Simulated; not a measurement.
# BaTiO3 (Pm-3m): how G0W0 depends on its starting point, part 2 of 2

Aim: G0W0 for BaTiO3 (Pm-3m) on several starting functionals, at one mesh, band count and screening cutoff.

G0W0 on several functionals, plane waves, PAW. Known limits of the many-body steps: not at the basis limit; no spin-orbit coupling; coarse k mesh.

So far. Step 3 (G0W0 on PBEsol): Against the run with 4×4×4 mesh, 145 empty bands, screening to 100 eV, PAW set soft_1 files on LDA, the gap moves by +0.018 eV, while the start moved by +0.04 eV. Step 4 (G0W0 on PBE): Against the run with 4×4×4 mesh, 145 empty bands, screening to 100 eV, PAW set soft_1 files on PBEsol, the gap moves by −0.08 eV, while the start moved by +0.04 eV.

In doubt: masses and optical values from hybrid runs of this build are listed as unsure (steps 6, 7, 8), which bears on the screening that GW takes from such a start.

## Step 5: G0W0 on r2SCAN

This step: G0W0 on r2SCAN, plane waves, PAW; PAW set soft_1.

input.yaml

```yaml
crystal:
  lattice:
    - [4.006, 0.0, 0.0]
    - [0.0, 4.006, 0.0]
    - [0.0, 0.0, 4.006]
  atoms:
    - { symbol: Ba, position: [0.5, 0.5, 0.5] }
    - { symbol: Ti, position: [0.0, 0.0, 0.0] }
    - { symbol: O, position: [0.5, 0.0, 0.0] }
    - { symbol: O, position: [0.0, 0.5, 0.0] }
    - { symbol: O, position: [0.0, 0.0, 0.5] }
kpoints:
  mp_grid: { grid: [4, 4, 4] }
hamiltonian:
  xc: r2scan
  pseudopotentials: { kind: paw, paw: { folder: soft_1 } }
scf:
  occupations: { method: fixed }
gw:
  n_empty_bands: 145
  ecut_chi: 100
  qp_bands: [v2, c2]
  qp_kpoints: band_edges
  screening: { model: contour_deformation }
```

Run with:

```
dft run input.yaml --threads 2 --pin off --max-ram 73728MiB --backend cuda --events-out ev --progress --plain --runs-dir out --devices 1 --max-vram 13GiB
```

Numbers of over 12 decimals in the logs are rounded to 6 here.

The program printed:

```text
GPUs: using 1 of 1 available (devices: 1).
[...]
GPU FFT provider: cuFFT
GPU libraries: cuBLAS 13.8.2, cuFFT 12.4.0, cuSOLVER 12.3.4
Crystal: 5 atoms, lattice volume = 64.288 Å³
Basis set: ecut = 500 eV, 1647 PW (Γ), exchange–correlation on 120×120×120 points (64 copies of the dense FFT grid, shifted against one another)
Bands: 25, of which v1, the nominal top of the filled ones, is band 20 counted from 1 (19 counted from 0)
[...]
1    22     12.9819   -13.9686    -6.3616   -21.5162  0.7158    14.2054    14.1679  root
[...]
9    19      9.9259   -25.9158     4.8285   -21.2294  0.7234    10.0675    10.0679  root
     9    20      9.9259   -25.9158     4.8285   -21.2294  0.7234    10.0675    10.0679  root
     9    21     14.4365   -14.5724    -7.5522   -23.3484  0.6723    15.7219    15.6603  root
     9    22     14.4365   -14.5724    -7.5522   -23.3484  0.6723    15.7219    15.6603  root
[key lines of the parts left out:]
SCF converged after 8 iterations
Free energy (F): -10183.912873 eV
Fermi energy:    9.925853 eV
```

Run time: 6.7 s. Hardware: 1 × NVIDIA H100 80GB HBM3 (shared by 6 runs) with 2 threads of AMD EPYC 7R13 (Zen 3), shared host; peak memory 1.2 GiB; 6.4 s of CPU time.

Numbers from this step:

```
bands summed                                 : 165
RPA ε∞ on this mesh (eigenvalues)            : 6.125, 6.125, 6.125
plane waves in the screening matrix          : 147
G0W0 gap on the mesh                         : 3.109 eV
k of the valence top                         : -0.5, -0.5, -0.5
k of the conduction bottom                   : 0, 0, 0
starting gap on the mesh                     : 2.138 eV
least direct G0W0 gap on the computed points : 3.219 eV
```

Against the run with 4×4×4 mesh, 145 empty bands, screening to 100 eV, PAW set soft_1 files on PBE, the gap moves by −0.04 eV, while the start moved by +0.35 eV.

## Step 6: G0W0 on HSE06

This step: G0W0 on HSE06, plane waves, PAW; PAW set soft_1.

Edit input.yaml of step 5 so:

```diff
@@ -14,3 +14,3 @@
 hamiltonian:
-  xc: r2scan
+  xc: hse06
   pseudopotentials: { kind: paw, paw: { folder: soft_1 } }
```

The program printed:

```text
GPUs: using 1 of 1 available (devices: 1).
[...]
davidson cushion auto → on  (no smearing: the cushion is to keep the highest requested band from converging to the state above it; pin scf.eigensolver.cushion to override)
[...]
GPU FFT provider: cuFFT
GPU libraries: cuBLAS 13.8.2, cuFFT 12.4.0, cuSOLVER 12.3.4
Crystal: 5 atoms, lattice volume = 64.288 Å³
Basis set: ecut = 420 eV, 1237 PW (Γ)
[...]
1    21     12.4695   -12.1209    -6.0215   -18.8681  0.7689    13.2023    13.1952  root
     1    22     13.4095   -13.3615    -5.9824   -20.1104  0.7532    14.1853    14.1761  root
[...]
9    19      9.2133   -25.9282     4.5421   -21.8877  0.7574     9.7116     9.7148  root
     9    20      9.2133   -25.9282     4.5421   -21.8877  0.7574     9.7116     9.7148  root
     9    21     15.0911   -14.1834    -6.9788   -21.8909  0.7141    15.8323    15.8198  root
     9    22     15.0911   -14.1834    -6.9788   -21.8909  0.7141    15.8323    15.8198  root
[key lines of the parts left out:]
Free energy (F): -10163.584281 eV
Fermi energy:    9.213253 eV
```

It took 15 s on 1 × NVIDIA H100 80GB HBM3 (shared by 6 runs) with 2 threads; peak memory 1.4 GiB.

This step gave:

```yaml
bands_summed: 165
rpa_eps_infinity_on_this_mesh_eigenvalues: 4.917, 4.917, 4.917
plane_waves_in_the_screening_matrix: 147
g0w0_gap_on_the_mesh: 3.400 eV
k_of_the_valence_top: -0.5, -0.5, -0.5
k_of_the_conduction_bottom: 0, 0, 0
starting_gap_on_the_mesh: 3.186 eV
least_direct_g0w0_gap_on_the_computed_points: 3.510 eV
```

Against the run with 4×4×4 mesh, 145 empty bands, screening to 100 eV, PAW set soft_1 files on r2SCAN, the gap moves by +0.29 eV, while the start moved by +1.05 eV.

## Step 7: G0W0 on PBE0

This step: G0W0 on PBE0, plane waves, PAW; PAW set soft_1.

Edit input.yaml of step 6 so:

```diff
@@ -14,3 +14,3 @@
 hamiltonian:
-  xc: hse06
+  xc: pbe0
   pseudopotentials: { kind: paw, paw: { folder: soft_1 } }
```

The program printed:

```text
GPUs: using 1 of 1 available (devices: 1).
[...]
GPU FFT provider: cuFFT
GPU libraries: cuBLAS 13.8.2, cuFFT 12.4.0, cuSOLVER 12.3.4
Crystal: 5 atoms, lattice volume = 64.288 Å³
Basis set: ecut = 420 eV, 1237 PW (Γ)
Bands: 25, of which v1, the nominal top of the filled ones, is band 20 counted from 1 (19 counted from 0)
Symmetry: 48 space group operations
[...]
k-points: 10 of 64
[...]
1    21     12.8233   -12.1042    -5.8632   -18.4803  0.7829    13.3392    13.3363  root
     1    22     13.7809   -13.3338    -5.8202   -19.7047  0.7687    14.3355    14.3317  root
[...]
9    19      8.8218   -25.9340     4.4035   -22.2930  0.7722     9.5781     9.5843  root
     9    20      8.8218   -25.9340     4.4035   -22.2930  0.7722     9.5781     9.5843  root
     9    21     15.4817   -14.1771    -6.7513   -21.4748  0.7340    16.0335    16.0281  root
     9    22     15.4817   -14.1771    -6.7513   -21.4748  0.7340    16.0335    16.0281  root
[key lines of the parts left out:]
Free energy (F): -10163.068072 eV
Fermi energy:    8.821836 eV
```

The job ended after 18 s (1 × NVIDIA H100 80GB HBM3 (shared by 6 runs) with 2 threads; peak memory 1.4 GiB).

This step gave:

| Item | Value |
| --- | --- |
| bands summed | 165 |
| RPA ε∞ on this mesh (eigenvalues) | 4.534, 4.534, 4.534 |
| plane waves in the screening matrix | 147 |
| G0W0 gap on the mesh | 3.669 eV |
| k of the valence top | -0.5, -0.5, -0.5 |
| k of the conduction bottom | 0, 0, 0 |
| starting gap on the mesh | 3.930 eV |
| least direct G0W0 gap on the computed points | 3.771 eV |

Against the run with 4×4×4 mesh, 145 empty bands, screening to 100 eV, PAW set soft_1 files on HSE06, the gap moves by +0.27 eV, while the start moved by +0.74 eV.

## Step 8: G0W0 on Hartree-Fock

This step: G0W0 on Hartree-Fock, plane waves, PAW; PAW set soft_1.

Edit input.yaml of step 7 so:

```diff
@@ -14,3 +14,3 @@
 hamiltonian:
-  xc: pbe0
+  xc: hf
   pseudopotentials: { kind: paw, paw: { folder: soft_1 } }
```

The program printed:

```text
GPUs: using 1 of 1 available (devices: 1).
[...]
GPU FFT provider: cuFFT
GPU libraries: cuBLAS 13.8.2, cuFFT 12.4.0, cuSOLVER 12.3.4
Crystal: 5 atoms, lattice volume = 64.288 Å³
Basis set: ecut = 420 eV, 1237 PW (Γ)
Bands: 25, of which v1, the nominal top of the filled ones, is band 20 counted from 1 (19 counted from 0)
Symmetry: 48 space group operations
[...]
k-points: 10 of 64
[...]
1    21     17.6088   -10.4306    -4.1184   -10.4489  0.8819    13.5567    13.5087  root
     1    22     18.6420   -11.3265    -4.1464   -11.3371  0.8755    14.5588    14.5061  root
[...]
9    19      5.5184   -26.2213     3.3381   -26.2051  0.8729     8.8083     8.8403  root
     9    20      5.5184   -26.2213     3.3381   -26.2051  0.8729     8.8083     8.8403  root
     9    21     20.9153   -12.6923    -4.5808   -12.6936  0.8566    16.4178    16.3358  root
     9    22     20.9153   -12.6923    -4.5808   -12.6936  0.8566    16.4178    16.3358  root
[key lines of the parts left out:]
Free energy (F): -10043.996703 eV
Fermi energy:    5.557789 eV
```

The job ended after 22 s (1 × NVIDIA H100 80GB HBM3 (shared by 6 runs) with 2 threads; peak memory 1.4 GiB; 21 s of CPU time).

Numbers from this step:

| Quantity | Value |
| --- | --- |
| bands summed | 165 |
| RPA ε∞ on this mesh (eigenvalues) | 2.431, 2.431, 2.431 |
| plane waves in the screening matrix | 147 |
| G0W0 gap on the mesh | 4.610 eV |
| k of the valence top | -0.5, -0.5, -0.5 |
| k of the conduction bottom | 0, 0, 0 |
| starting gap on the mesh | 11.94 eV |
| least direct G0W0 gap on the computed points | 4.775 eV |

Against the run with 4×4×4 mesh, 145 empty bands, screening to 100 eV, PAW set soft_1 files on PBE0, the gap moves by +0.94 eV, while the start moved by +8.01 eV.

## Step 9: The starts together

All on the 4×4×4 mesh with 145 empty bands and screening to 100 eV. Times are wall times on 1 × NVIDIA H100 80GB HBM3 (shared by 6 runs) with 2 threads of AMD EPYC 7R13 (Zen 3), shared host, good to a factor of about two.

| start | starting gap (eV) | shift (eV) | G0W0 gap (eV) | RPA ε∞ (harmonic mean) | Z (valence, conduction) | time |
| --- | --- | --- | --- | --- | --- | --- |
| LDA | 1.71 | +1.50 | 3.21 | 7.34 | 0.71, 0.73 | 7.1 s |
| PBEsol | 1.75 | +1.48 | 3.23 | 7.22 | 0.71, 0.73 | 7 s |
| PBE | 1.79 | +1.36 | 3.15 | 7.06 | 0.71, 0.73 | 11 s |
| r2SCAN | 2.14 | +0.97 | 3.11 | 6.13 | 0.72, 0.74 | 6.7 s |
| HSE06 | 3.19 | +0.21 | 3.40 | 4.92 | 0.76, 0.77 | 15 s |
| PBE0 | 3.93 | −0.26 | 3.67 | 4.53 | 0.77, 0.79 | 18 s |
| Hartree-Fock | 11.94 | −7.33 | 4.61 | 2.43 | 0.87, 0.88 | 22 s |

The parts of the quasiparticle energy at the two band edges (eV; QP = start + Σx + Σc − Vxc):

| run | edge | start | Σx | Σc | Vxc | Z | QP |
| --- | --- | --- | --- | --- | --- | --- | --- |
| LDA | valence top | 9.86 | -25.75 | 4.86 | -20.89 | 0.71 | 9.86 |
| LDA | conduction bottom | 11.56 | -12.60 | -6.50 | -20.60 | 0.73 | 13.07 |
| PBEsol | valence top | 10.09 | -25.74 | 4.93 | -20.65 | 0.71 | 9.93 |
| PBEsol | conduction bottom | 11.84 | -12.57 | -6.40 | -20.28 | 0.73 | 13.15 |
| PBE | valence top | 10.24 | -25.85 | 4.95 | -20.77 | 0.71 | 10.11 |
| PBE | conduction bottom | 12.03 | -12.63 | -6.42 | -20.28 | 0.73 | 13.27 |
| r2SCAN | valence top | 9.93 | -25.92 | 4.83 | -21.23 | 0.72 | 10.07 |
| r2SCAN | conduction bottom | 12.06 | -12.56 | -6.37 | -20.04 | 0.74 | 13.18 |

## Step 10: Summary of results

| Item | Value |
| --- | --- |
| G0W0@LDA | 3.21 eV (start 1.71 eV) |
| G0W0@PBEsol | 3.23 eV (start 1.75 eV) |
| G0W0@PBE | 3.15 eV (start 1.79 eV) |
| G0W0@r2SCAN | 3.11 eV (start 2.14 eV) |
| G0W0@HSE06 | 3.40 eV (start 3.19 eV) |
| G0W0@PBE0 | 3.67 eV (start 3.93 eV) |
| G0W0@Hartree-Fock | 4.61 eV (start 11.94 eV) |
| known limits | not at the basis limit; no spin-orbit coupling; coarse k mesh |

The starting gaps span 10.23 eV and the G0W0 gaps 1.50 eV. Between LDA and Hartree-Fock, 1.40 eV of the 10.23 eV survives, 14 %. The order is not kept throughout: PBE starts 0.04 eV above PBEsol and ends 0.08 eV below it, so orbitals matter beside the gap. Hartree-Fock screens less than LDA (ε∞ 2.43 against 7.34). Of the 1.40 eV by which its G0W0 gap is higher, the correlation part gives +3.96 eV, and exchange with the one-particle terms, which follow the orbitals, −2.56 eV. On PBE0 and Hartree-Fock the correction is negative: that start lies above its own G0W0 value. The smallest correction, +0.21 eV, is on HSE06, the start nearest to reproducing itself, though another is as near within the errors. Bands and cutoff are finite, so the gap is not at the basis limit. The miss can reach some tenths of an eV and take either sign; the mesh is an error of its own. The 4×4×4 mesh is coarse for this cell (its supercell is 16 Å along the shortest edge). The RPA ε∞ on it, from the LDA start, is 7.34; such meshes misread the long-range screening, most where the gap is narrow. The program warns that the mesh is coarse for exact exchange, which bears on the hybrid start's gap. This is the ideal cubic cell; many perovskites, halides above all, are cubic only on average, and local tilts or off-centring can widen the gap. The many-body steps are scalar-relativistic: spin-orbit coupling is not in them.

[Paths, hosts, dates, memory and timing lines, banners, echoed tables and standing remarks are left out of the program output.]

[Logs are printed without paths, hosts, clocks, repeated set-up lines and the standing remarks that a program may print on its own settings, such as how far it seeks lower states.]

[Runs of the session that timed out or met a known fault of the program may be left out.]

[Cells called generated may have been cut or substituted from an entry of the Crystallography Open Database or the Materials Project.]

[Hosts, paths, dates, database ids (printed as entryN), source tags and the programs' standing remarks are cut or masked in the printed files.]
